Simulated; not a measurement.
# Where S_O puts its levels in the gap of SrLaAlO4 (I4mm), part 2 of 2

Charge states of S_O in SrLaAlO4 (I4mm), set against the band edges. Model: a cell of 28 host atoms with 1 O taken out and 1 S put in.

Place-levels on PBEsol runs: charge-transition levels and formation energies with image-charge correction and potential alignment at the atomic sites; PAW set soft_1.

So far. Step 6 (Levels against the band edges, PBEsol, cutoff 350): Under PBEsol the gap is 3.04 eV, (+1/0) 0.06, (0/−1) 3.12 (outside the gap) (with band filling) eV; the stage before (PBEsol) gave a gap of 3.05 eV and levels within 0.01 eV of these.

## Step 7: Levels against the band edges, PBEsol, cutoff 460

qm1_M1.s3/input.yaml reads:

```yaml
crystal:
  checkpoint: "../qm1_M1.relax.run"
  host: checkpoint
total_charge: -1
basis:
  ecutwfc: 460
  xc_grid: 2
hamiltonian:
  xc: pbesol
  pseudopotentials: { kind: paw, paw: { folder: soft_1 }, xc_functional: pbe }
kpoints:
  mp_grid: { grid: [2, 2, 2], shift: [0.5, 0.5, 0.5] }
magnetization:
  spin_polarized: true
  initial_magnetization: 1
  spin_locking: { lock_magnetization: hard }
scf:
  occupations: { method: fermi_dirac, width: 0.01 }
  max_iter: 100
output:
  forces: true
  eigenvalues: true
  charged_corrections:
    epsilon: [4.33, 4.33, 4.43]
    static_epsilon: [22.4, 22.4, 18.57]
    defect_position: [0.419419, 0.419419, 0.677677]
checkpoint:
  write: "../qm1_M1.s3.run"
  compress: false
  write_wavefunctions: false
  write_every: 100000
```

It took 38 s on 4 threads of Arm Neoverse V1, shared host; peak memory 1.4 GiB; 2.4 min of CPU time.

levels.s3.yaml reads:

```yaml
host:
  run: host.s3.run
states: [qm1_M1.s3.run, q0.s3.run, qp1_M1.s3.run]
geometry_from:
  qm1_M1.s3.run: qm1_M1.relax.run
  q0.s3.run: q0.relax.run
  qp1_M1.s3.run: qp1_M1.relax_smeared.run
  host.s3.run: host.relax.run
```

On the command line:

```console
dft place-levels levels.s3.yaml -- --threads 4 --pin off --max-ram 15073MiB
```

Elapsed: 0.15 s, on 4 threads.

Under PBEsol the gap is 3.04 eV, (+1/0) 0.06, (0/−1) 3.12 (outside the gap) (with band filling) eV; the stage before (PBEsol) gave a gap of 3.04 eV and levels within 0.00 eV of these.

## Step 8: Levels against the band edges, PBEsol, cutoff 600

qm1_M1.s4/input.yaml, as its differences from qm1_M1.s3/input.yaml of step 7:

```diff
@@ -5,3 +5,3 @@
 basis:
-  ecutwfc: 460
+  ecutwfc: 600
   xc_grid: 2
@@ -27,3 +27,3 @@
 checkpoint:
-  write: "../qm1_M1.s3.run"
+  write: "../qm1_M1.s4.run"
   compress: false
```

The job ended after 51 s (4 threads; peak memory 1.9 GiB).

levels.s4.yaml reads:

```yaml
host:
  run: host.s4.run
states: [qm1_M1.s4.run, q0.s4.run, qp1_M1.s4.run]
geometry_from:
  qm1_M1.s4.run: qm1_M1.relax.run
  q0.s4.run: q0.relax.run
  qp1_M1.s4.run: qp1_M1.relax_smeared.run
  host.s4.run: host.relax.run
```

On the command line:

```console
dft place-levels levels.s4.yaml -- --threads 4 --pin off --max-ram 15073MiB
```

The job ended after 0.16 s (4 threads).

Under PBEsol the gap is 3.04 eV, (+1/0) 0.06, (0/−1) 3.12 (outside the gap) (with band filling) eV; the stage before (PBEsol) gave a gap of 3.04 eV and levels within 0.00 eV of these.

## Step 9: Levels against the band edges, PBEsol, cutoff 700

qm1_M1.s5/input.yaml, as its differences from qm1_M1.s4/input.yaml of step 8:

```diff
@@ -5,3 +5,3 @@
 basis:
-  ecutwfc: 600
+  ecutwfc: 700
   xc_grid: 2
@@ -27,3 +27,3 @@
 checkpoint:
-  write: "../qm1_M1.s4.run"
+  write: "../qm1_M1.s5.run"
   compress: false
```

It took 61 s on 4 threads; peak memory 2.3 GiB.

levels.s5.yaml reads:

```yaml
host:
  run: host.s5.run
states: [qm1_M1.s5.run, q0.s5.run, qp1_M1.s5.run]
geometry_from:
  qm1_M1.s5.run: qm1_M1.relax.run
  q0.s5.run: q0.relax.run
  qp1_M1.s5.run: qp1_M1.relax_smeared.run
  host.s5.run: host.relax.run
```

On the command line:

```console
dft place-levels levels.s5.yaml -- --threads 4 --pin off --max-ram 15073MiB
```

Wall time 0.15 s (4 threads).

Under PBEsol the gap is 3.04 eV, (+1/0) 0.06, (0/−1) 3.12 (outside the gap) (with band filling) eV; the stage before (PBEsol) gave a gap of 3.04 eV and levels within 0.00 eV of these.

## Step 10: The ladder

Levels between neighbouring charges, in eV above each run's own valence top:

|  | gap (eV) | (+1/0) | (0/−1) | CPU time a state at this stage (restarts are quicker than cold starts) |
| --- | --- | --- | --- | --- |
| PBEsol, 2×2×2 shifted mesh | 3.04 | 0.06 | 3.12 | 1.7 min |
| cutoff 250 eV | 3.04 | 0.05 | 3.06 | 56 s |
| cutoff 300 eV | 3.05 | 0.06 | 3.13 | 66 s |
| cutoff 350 eV | 3.04 | 0.06 | 3.12 | 76 s |
| cutoff 460 eV | 3.04 | 0.06 | 3.12 | 1.9 min |
| cutoff 600 eV | 3.04 | 0.06 | 3.12 | 2.7 min |
| cutoff 700 eV | 3.04 | 0.06 | 3.12 | 3.2 min |

Cost of the single points in the series (mean over the states), on Arm Neoverse V1, shared host:

| setting | threads | wall time | peak memory (GiB) | SCF cycles | plane waves |
| --- | --- | --- | --- | --- | --- |
| cutoff 250 eV | 4 | 15 s | 0.81 | 14 | 3159 |
| cutoff 300 eV | 4 | 17 s | 0.96 | 13 | 4141 |
| cutoff 350 eV | 4 | 20 s | 1.1 | 13 | 5211 |
| cutoff 460 eV | 4 | 30 s | 1.4 | 13 | 7775 |
| cutoff 600 eV | 4 | 41 s | 1.9 | 13 | 11647 |
| cutoff 700 eV | 4 | 49 s | 2.3 | 13 | 14739 |

## Step 11: Outcome

```
gap of the host                                                             : 3.04 eV (PBEsol)
level (plus 1/0)                                                            : 0.06 eV above the valence top
level (0/minus 1)                                                           : 3.12 eV above the valence top, past the conduction bottom (3.55 eV above the valence top without the band-filling term)
lowest of the charges placed, just above the valence top (0.02 eV)          : +1
lowest of the charges placed, just below the conduction bottom (0.02 eV)    : 0
lowest formation energy at mid-gap of the charges run, elemental references : 3.59 eV
```

What this shows: Of the charges placed (−1, 0 and +1), the lowest changes at 0.06 eV (+1/0) above the valence top, in a gap of 3.04 eV. (+1/0) lies nearer to a band edge than the share of the finite-size correction in it (0.36 eV), and that correction holds for a localised charge alone. (+1/0) lies 0.06 eV from a band edge, less than the doubt on such levels. Charges above +1 were not placed, so these runs say nothing of levels that involve them. States placed: +1 at 1 μB; 0 at 0 μB; −1 at 1 μB. Other spin states or structures, where not listed, weren't placed. The program finds carriers beyond a band edge of the host and adds a band-filling term at charge −1 (-0.43 eV); steps to such a charge show no bound level, and a defect level inside a band would be read the same way. Against the last setting (cutoff 700 eV) the levels differ by up to 0.06 eV at cutoff 250 eV, 0.01 eV at cutoff 300 eV, 0.00 eV at cutoff 350 eV, 0.00 eV at cutoff 460 eV, 0.00 eV at cutoff 600 eV; coarse members of the series are not the defect's levels. S is taken at its element; compounds, which aren't counted here, bound the chemical potentials and would shift these formation energies. The program doubts the alignment of potentials for at least one state, a sign that the cell is small. Limits: the images are only 6.8 Å apart; PBEsol makes the gap too small and tends to spread out bound carriers; where a gas molecule sets a chemical potential or the host's formation energy, its binding is uncorrected; spin–orbit coupling, which can matter with heavy atoms, is left out; force components of up to 0.54 eV/Å remain in a run at the final settings.

[Logs are printed without paths, hosts, clocks, repeated set-up lines and the standing remarks that a program may print on its own settings, such as how far it seeks lower states.]

[Hosts, paths, dates, database ids (printed as entryN), source tags and the programs' standing remarks are cut or masked in the printed files.]

[Where a table of states has a column of steps, it counts the stored structures, which are thinned; the runs took as many ionic steps or more.]

[A defect's name tells the site on which it was built; relaxed atoms can leave that site.]

[For some hosts the program warned that the k-mesh of the response run may be too coarse for force constants and the static dielectric constant; such warnings are not shown here.]
